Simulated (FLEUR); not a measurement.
# NdZn: parallel and opposed starts, part 2 of 3

Does NdZn prefer parallel or opposed moments?

FLEUR MaX-R8.1; PBE with U = 6 eV on Nd f; all-electron FLAPW, Dirac cores, scalar-relativistic bands.

So far, largest spin moment in the muffin-tin sphere (μB): step 2 (run 1 (ferro +)) 3.29.

### Step 3. Start 2: antiferro q=(0,1/2,1/2) +-

Another pattern of signs weighs the neighbour shells otherwise.

The cell is doubled to 4 atoms to hold this order. The mesh is halved along the doubled vector, so that both cells sample the same points. The k list default-1 (kpts.xml, not shown) is a Γ-centred 6×3×6 mesh.

The input, inp.xml:

```
<?xml version="1.0" encoding="UTF-8" standalone="no"?>
<fleurInput fleurInputVersion="0.39">
   <comment>
      NdZn
   </comment>
   <calculationSetup>
      <cutoffs Kmax="3.6" Gmax="10.8" GmaxXC="10.8" numbands="0"/>
      <scfLoop itmax="130" minDistance="0.0001" maxIterBroyd="15" imix="Anderson" alpha="0.05" precondParam="0.0" spinf="2.0" sdNocoIR="T"/>
      <coreElectrons ctail="T" frcor="F" kcrel="0" coretail_lmax="0"/>
      <xcFunctional name="pbe" relativisticCorrections="F"/>
      <magnetism jspins="2"/>
      <soc l_soc="F" theta="0.0" phi="0.0" spav="F"/>
      <expertModes spex="0" secvar="F"/>
      <geometryOptimization l_f="F" forcealpha="1.0" forcemix="BFGS" epsdisp="0.00001" epsforce="0.00001"/>
      <ldaU l_linMix="F" mixParam="0.05" spinf="1.0"/>
   </calculationSetup>
   <cell>
      <bzIntegration valenceElectrons="52.0" mode="hist" fermiSmearingEnergy="0.00183747">
         <kPointListSelection listName="default-1"/>
         <xi:include xmlns:xi="http://www.w3.org/2001/XInclude" href="kpts.xml"> </xi:include>
      </bzIntegration>
      <xi:include xmlns:xi="http://www.w3.org/2001/XInclude" href="sym.xml"> </xi:include>
      <bulkLattice scale="1.0">
         <bravaisMatrix>
            <row-1>    6.9107284376621996     0.0000000000000000     0.0000000000000000</row-1>
            <row-2>    0.0000000000000000    13.8214568753243991     0.0000000000000000</row-2>
            <row-3>    0.0000000000000000     6.9107284376621996     6.9107284376621996</row-3>
         </bravaisMatrix>
      </bulkLattice>
   </cell>
   <atomSpecies>
      <species name="Neodymium 3.000" element="Nd" atomicNumber="60">
         <mtSphere radius="2.8" gridPoints="925" logIncrement="0.014"/>
         <atomicCutoffs lmax="10" lnonsphr="8"/>
         <electronConfig flipSpins="F">
            <coreConfig>(1s1/2) (2s1/2) (2p1/2) (2p3/2) (3s1/2) (3p1/2) (3p3/2) (4s1/2) (3d3/2) (3d5/2) (4p1/2) (4p3/2) (4d3/2) (4d5/2)</coreConfig>
            <valenceConfig>(5s1/2) (5p1/2) (5p3/2) (6s1/2) (4f5/2) (4f7/2)</valenceConfig>
            <stateOccupation state="(4f5/2)" spinUp="1.2142857142857" spinDown="0.5"/>
            <stateOccupation state="(4f7/2)" spinUp="2.2857142857143" spinDown="0.0"/>
         </electronConfig>
         <energyParameters s="6" p="6" d="5" f="4"/>
         <ldaU l="3" U="6.0" J="0.0" l_amf="F"/>
         <lo type="SCLO" l="0" n="5" eDeriv="0"/>
         <lo type="SCLO" l="1" n="5" eDeriv="0"/>
      </species>
      <species name="Neodymium -3.000" element="Nd" atomicNumber="60">
         <mtSphere radius="2.8" gridPoints="925" logIncrement="0.014"/>
         <atomicCutoffs lmax="10" lnonsphr="8"/>
         <electronConfig flipSpins="F">
            <coreConfig>(1s1/2) (2s1/2) (2p1/2) (2p3/2) (3s1/2) (3p1/2) (3p3/2) (4s1/2) (3d3/2) (3d5/2) (4p1/2) (4p3/2) (4d3/2) (4d5/2)</coreConfig>
            <valenceConfig>(5s1/2) (5p1/2) (5p3/2) (6s1/2) (4f5/2) (4f7/2)</valenceConfig>
            <stateOccupation state="(4f5/2)" spinUp="0.5" spinDown="1.2142857142857"/>
            <stateOccupation state="(4f7/2)" spinUp="0.0" spinDown="2.2857142857143"/>
         </electronConfig>
         <energyParameters s="6" p="6" d="5" f="4"/>
         <ldaU l="3" U="6.0" J="0.0" l_amf="F"/>
         <lo type="SCLO" l="0" n="5" eDeriv="0"/>
         <lo type="SCLO" l="1" n="5" eDeriv="0"/>
      </species>
      <species name="Zinc (Zn)" element="Zn" atomicNumber="30">
         <mtSphere radius="2.8" gridPoints="925" logIncrement="0.014"/>
         <atomicCutoffs lmax="10" lnonsphr="8"/>
         <electronConfig flipSpins="F">
            <coreConfig>(1s1/2) (2s1/2) (2p1/2) (2p3/2) (3s1/2) (3p1/2) (3p3/2)</coreConfig>
            <valenceConfig>(4s1/2) (3d3/2) (3d5/2)</valenceConfig>
         </electronConfig>
         <energyParameters s="4" p="4" d="3" f="4"/>
      </species>
   </atomSpecies>
   <atomGroups>
      <atomGroup species="Neodymium 3.000">
         <relPos label="                   1">.0000000000 .0000000000 .0000000000</relPos>
         <force calculate="T" relaxXYZ="TTT"/>
      </atomGroup>
      <atomGroup species="Neodymium -3.000">
         <relPos label="                   2">.0000000000 1.000/2.000 .0000000000</relPos>
         <force calculate="T" relaxXYZ="TTT"/>
      </atomGroup>
      <atomGroup species="Zinc (Zn)">
         <relPos label="                   3">1.000/2.000 .0000000000 1.000/2.000</relPos>
         <relPos label="                   4">1.000/2.000 1.000/2.000 1.000/2.000</relPos>
         <force calculate="T" relaxXYZ="TTT"/>
      </atomGroup>
   </atomGroups>
   <output dos="F" band="F" slice="F">
      <bandDOS minEnergy="-.5*Htr" maxEnergy="0.5*Htr" sigma="0.015" storeEVData="T"/>
      <plotting iplot="0" polar="F">
         <plot TwoD="T" vec1="  1.0  0.0  0.0" vec2="  0.0  1.0  0.0" vec3="  0.0  0.0  1.0" zero="  0.0  0.0  0.0" file="plot"/>
      </plotting>
      <moessbauerParams electricFieldGradient="F" isomerShift="F" coreHyperfine="F" valenceHyperfine="F"/>
   </output>
</fleurInput>
```

The input, crystal.txt:

```
NdZn
&input film=F cartesian=F /
3.65700000000  0.00000000000  0.00000000000
0.00000000000  7.31400000000  0.00000000000
0.00000000000  3.65700000000  3.65700000000
1.8897261246
1.0 1.0 1.0

4
60 0.00000000000  0.00000000000  0.00000000000 : 3.000
60 0.00000000000  0.50000000000  0.00000000000 : -3.000
30 0.50000000000  0.00000000000  0.50000000000
30 0.50000000000  0.50000000000  0.50000000000

&kpt div1=6 div2=3 div3=6 gamma=T /
```

The run is started by

```console
OMP_NUM_THREADS=1 inpgen -f crystal.txt > inpgen.log  # inp.xml is then edited as shown
OMP_NUM_THREADS=1 mpirun -n 4 fleur_MPI > fleur.log
```

Output:

```text
[banner, memory and clock lines left out]
Welcome to FLEUR        (www.flapw.de)
      MaX-Release 8.1          (www.max-centre.eu)

 ========== k-point set info ==========
 Selected k-point list: default-1
 k-point list type: mesh
 6 x 3 x 6
 Number of k points: 32

 ------------Calculation Setup---------------------------
 Number of PE/node        :            4
 Number of OMP-threads    :            1
 k-points in parallel     :            4
 pe's per k-point         :            1
 No of k-point loops      :            8
 Eigenvalue solver        :       lapack
 Number of basis functions:          560
 Approximate size of matrices (H+S) per k-point:         0.005 GB
 Iteration:     1   Distance:      34.34964590 me/bohr^3
 Iteration:     2   Distance:      31.88459872 me/bohr^3
 Iteration:     3   Distance:      28.70712183 me/bohr^3
 Iteration:     4   Distance:      39.28370017 me/bohr^3
 Iteration:     5   Distance:      36.15665099 me/bohr^3
 Iteration:     6   Distance:      16.62579093 me/bohr^3
 Iteration:     7   Distance:       6.39874066 me/bohr^3
 Iteration:     8   Distance:       1.69783614 me/bohr^3
 Iteration:     9   Distance:       1.54521702 me/bohr^3
 Iteration:    10   Distance:       1.24615732 me/bohr^3
 Iteration:    11   Distance:       1.07034844 me/bohr^3
 Iteration:    12   Distance:       1.07689972 me/bohr^3
 Iteration:    13   Distance:       0.97922288 me/bohr^3
 Iteration:    14   Distance:       0.91303151 me/bohr^3
 Iteration:    15   Distance:       0.83331617 me/bohr^3
 Iteration:    16   Distance:       0.77397751 me/bohr^3
 Iteration:    17   Distance:       0.59735390 me/bohr^3
 Iteration:    18   Distance:       0.20740893 me/bohr^3
 Iteration:    19   Distance:       0.16935547 me/bohr^3
 Iteration:    20   Distance:       0.05010512 me/bohr^3
 Iteration:    21   Distance:       0.00355144 me/bohr^3
 Iteration:    22   Distance:       0.00437765 me/bohr^3
 Iteration:    23   Distance:       0.00244233 me/bohr^3
 Iteration:    24   Distance:       0.00136690 me/bohr^3
 Iteration:    25   Distance:       0.00145447 me/bohr^3
 Iteration:    26   Distance:       0.00040641 me/bohr^3
 Iteration:    27   Distance:       0.00019586 me/bohr^3
 Iteration:    28   Distance:       0.00007011 me/bohr^3

 ********************************************************************
 Run finished successfully
 Stop message:
   all done
 ********************************************************************

--- out.xml (last complete iteration) ---
<iteration numberForCurrentRun="   28" overallNumber="   28">
         [... left out ...]
         <bandgap value="0.0000000367" units="eV"/>
         <sumValenceSingleParticleEnergies value="-4.9647300134" units="Htr"/>
         <FermiEnergy value="0.3086884962" units="Htr"/>
         <valenceDensity>
            <mtCharges spin="1">
               <mtCharge atomType="1" total="7.4848690" s="1.0677762" p="2.9086190" d="0.5277242" f="2.9796143"/>
               <mtCharge atomType="2" total="4.3495271" s="1.0610837" p="2.8890179" d="0.3767491" f="0.0215194"/>
               <mtCharge atomType="3" total="5.8402460" s="0.5161941" p="0.3659490" d="4.9502312" f="0.0054626"/>
            </mtCharges>
            <mtCharges spin="2">
               <mtCharge atomType="1" total="4.3495268" s="1.0610837" p="2.8890179" d="0.3767489" f="0.0215194"/>
               <mtCharge atomType="2" total="7.4848695" s="1.0677762" p="2.9086190" d="0.5277246" f="2.9796144"/>
               <mtCharge atomType="3" total="5.8402460" s="0.5161941" p="0.3659490" d="4.9502312" f="0.0054626"/>
            </mtCharges>
            <spinDependentCharge spin="1" total="25.9999998" interstitial="2.4851117" mtSpheres="23.5148881"/>
            <spinDependentCharge spin="2" total="26.0000002" interstitial="2.4851118" mtSpheres="23.5148883"/>
            <totalCharge value="52.0000000000"/>
         </valenceDensity>
         [... left out ...]
         <magneticMomentsInMTSpheres units="muBohr">
            <globalMagMoment atomType="1" vec="0.00000   0.00000   3.13534"/>
            <localMagMoment atomType="1" vec="0.00000   0.00000   3.13534"/>
            <globalMagMoment atomType="2" vec="0.00000   0.00000  -3.13534"/>
            <localMagMoment atomType="2" vec="0.00000   0.00000  -3.13534"/>
            <globalMagMoment atomType="3" vec="0.00000   0.00000   0.00000"/>
            <localMagMoment atomType="3" vec="0.00000   0.00000   0.00000"/>
         </magneticMomentsInMTSpheres>
         [... left out ...]
         <totalEnergy value="   -22852.3623050082" units="Htr">
            <sumOfEigenvalues value="   -13937.2498097538">
               <coreElectrons value="-13932.2850797404"/>
               <valenceElectrons value="-4.9647300134"/>
            </sumOfEigenvalues>
            <densityCoulombPotentialIntegral value="-37598.2585057801"/>
            <densityEffectivePotentialIntegral value="-38367.6324910991"/>
            <chargeDenXCDenIntegral value="-589.6268392370"/>
            <FockExchangeEnergyValence value="0.0000000000"/>
            <FockExchangeEnergyCore value="0.0000000000"/>
         [... left out ...]
            <dftUCorrection value="-0.6470385215"/>
            <tkbTimesEntropy value="0.0015487128"/>
            <freeEnergy value="-22852.3638537210"/>
            <extrapolationTo0K value="-22852.3630793646"/>
         </totalEnergy>
         [... left out ...]
         <ldaUDensityMatrixConvergence>
            <distance spin="1" distance="0.000002"/>
            <distance spin="2" distance="0.000002"/>
         </ldaUDensityMatrixConvergence>
         <densityConvergence units="me/bohr^3">
            <chargeDensity spin="1" distance="0.0000469555"/>
            <chargeDensity spin="2" distance="0.0000459693"/>
            <overallChargeDensity distance="0.0000609917"/>
            <spinDensity distance="0.0000701142"/>
         </densityConvergence>
      </iteration>
```

It took 53 s on 4 MPI ranks of Intel Xeon 6975P-C (Granite Rapids), shared host; peak memory 0.45 GiB.

Spin moment in the muffin-tin sphere by atom:

| atom | spin moment in the muffin-tin sphere (μB) |
| --- | --- |
| Nd1 | 3.14 |
| Nd2 | -3.14 |
| Zn3 | 0.00 |
| Zn4 | 0.00 |

This step gave:

```
free energy                                                       : -621844.4995 eV
program's band gap on this mesh (in a metal only a level spacing) : 3.67e-8 eV
magnetization                                                     : 0 μB
final state                                                       : antiferromagnetic
```

It lies 23.0 meV a seeded atom over the first start, and its largest moment is 3.14 μB against 3.29 μB.

### Step 4. Order 3, typed as antiferro q=(1/2,1/2,1/2) +-

Another pattern of signs weighs the neighbour shells otherwise.

The cell is doubled to 4 atoms to hold this order. The mesh is halved along the doubled vector, so that both cells sample the same points. The k list default-1 (kpts.xml, not shown) is a Γ-centred 3×6×6 mesh.

inp.xml, as its differences from that of step 3:

```diff
@@ -24,5 +24,5 @@
          <bravaisMatrix>
-            <row-1>    6.9107284376621996     0.0000000000000000     0.0000000000000000</row-1>
-            <row-2>    0.0000000000000000    13.8214568753243991     0.0000000000000000</row-2>
-            <row-3>    0.0000000000000000     6.9107284376621996     6.9107284376621996</row-3>
+            <row-1>   13.8214568753243991     0.0000000000000000     0.0000000000000000</row-1>
+            <row-2>    6.9107284376621996     6.9107284376621996     0.0000000000000000</row-2>
+            <row-3>    6.9107284376621996     0.0000000000000000     6.9107284376621996</row-3>
          </bravaisMatrix>
@@ -75,3 +75,3 @@
       <atomGroup species="Neodymium -3.000">
-         <relPos label="                   2">.0000000000 1.000/2.000 .0000000000</relPos>
+         <relPos label="                   2">1.000/2.000 .0000000000 .0000000000</relPos>
          <force calculate="T" relaxXYZ="TTT"/>
@@ -79,4 +79,4 @@
       <atomGroup species="Zinc (Zn)">
-         <relPos label="                   3">1.000/2.000 .0000000000 1.000/2.000</relPos>
-         <relPos label="                   4">1.000/2.000 1.000/2.000 1.000/2.000</relPos>
+         <relPos label="                   3">-1.000/4.000 1.000/2.000 1.000/2.000</relPos>
+         <relPos label="                   4">1.000/4.000 1.000/2.000 1.000/2.000</relPos>
          <force calculate="T" relaxXYZ="TTT"/>
```

The input, crystal.txt:

```
NdZn
&input film=F cartesian=F /
7.31400000000  0.00000000000  0.00000000000
3.65700000000  3.65700000000  0.00000000000
3.65700000000  0.00000000000  3.65700000000
1.8897261246
1.0 1.0 1.0

4
60 0.00000000000  0.00000000000  0.00000000000 : 3.000
60 0.50000000000  0.00000000000  0.00000000000 : -3.000
30 0.75000000000  0.50000000000  0.50000000000
30 0.25000000000  0.50000000000  0.50000000000

&kpt div1=3 div2=6 div3=6 gamma=T /
```

Output:

```text
[banner, memory and clock lines left out]
Welcome to FLEUR        (www.flapw.de)
      MaX-Release 8.1          (www.max-centre.eu)

 ========== k-point set info ==========
 Selected k-point list: default-1
 k-point list type: mesh
 3 x 6 x 6
 Number of k points: 20

 [... set-up left out ...]
 Iteration:     1   Distance:      34.32646985 me/bohr^3
 Iteration:     2   Distance:      31.88817329 me/bohr^3
 Iteration:     3   Distance:      28.45516303 me/bohr^3
 Iteration:     4   Distance:      41.89968398 me/bohr^3
 Iteration:     5   Distance:      38.75580082 me/bohr^3
[...]
[... left out ...]
            <freeEnergy value="-22852.3636269007"/>
            <extrapolationTo0K value="-22852.3629257096"/>
         </totalEnergy>
         [... left out ...]
         <ldaUDensityMatrixConvergence>
            <distance spin="1" distance="0.000002"/>
            <distance spin="2" distance="0.000002"/>
         </ldaUDensityMatrixConvergence>
         <densityConvergence units="me/bohr^3">
            <chargeDensity spin="1" distance="0.0000240385"/>
            <chargeDensity spin="2" distance="0.0000240396"/>
            <overallChargeDensity distance="0.0000395215"/>
            <spinDensity distance="0.0000273781"/>
         </densityConvergence>
      </iteration>
```

It took 38 s on 4 MPI ranks; peak memory 0.38 GiB.

Spin moment in the muffin-tin sphere by atom:

| atom | spin moment in the muffin-tin sphere (μB) |
| --- | --- |
| Nd1 | 3.10 |
| Nd2 | -3.10 |
| Zn3 | 0.00 |
| Zn4 | 0.00 |

This step gave:

```
free energy                                                       : -621844.4933 eV
program's band gap on this mesh (in a metal only a level spacing) : 0 eV
magnetization                                                     : 0 μB
final state                                                       : antiferromagnetic
```

It lies 26.0 meV a seeded atom over the first start, and its largest moment is 3.10 μB against 3.29 μB.

[end of part 2 of 3]

[Logs and program files are shortened in this print: banners, set-up blocks, solver, clock and traceback lines can be left out without a mark of their own.]

[Logs are printed without paths, hosts, clocks, repeated set-up lines and the standing remarks that a program may print on its own settings, such as how far it seeks lower states.]

[Hosts, paths, dates, database ids (printed as entryN), source tags and the programs' standing remarks are cut or masked in the printed files.]

[Where a cell is said to come from a database of computed structures, the database is the Materials Project.]
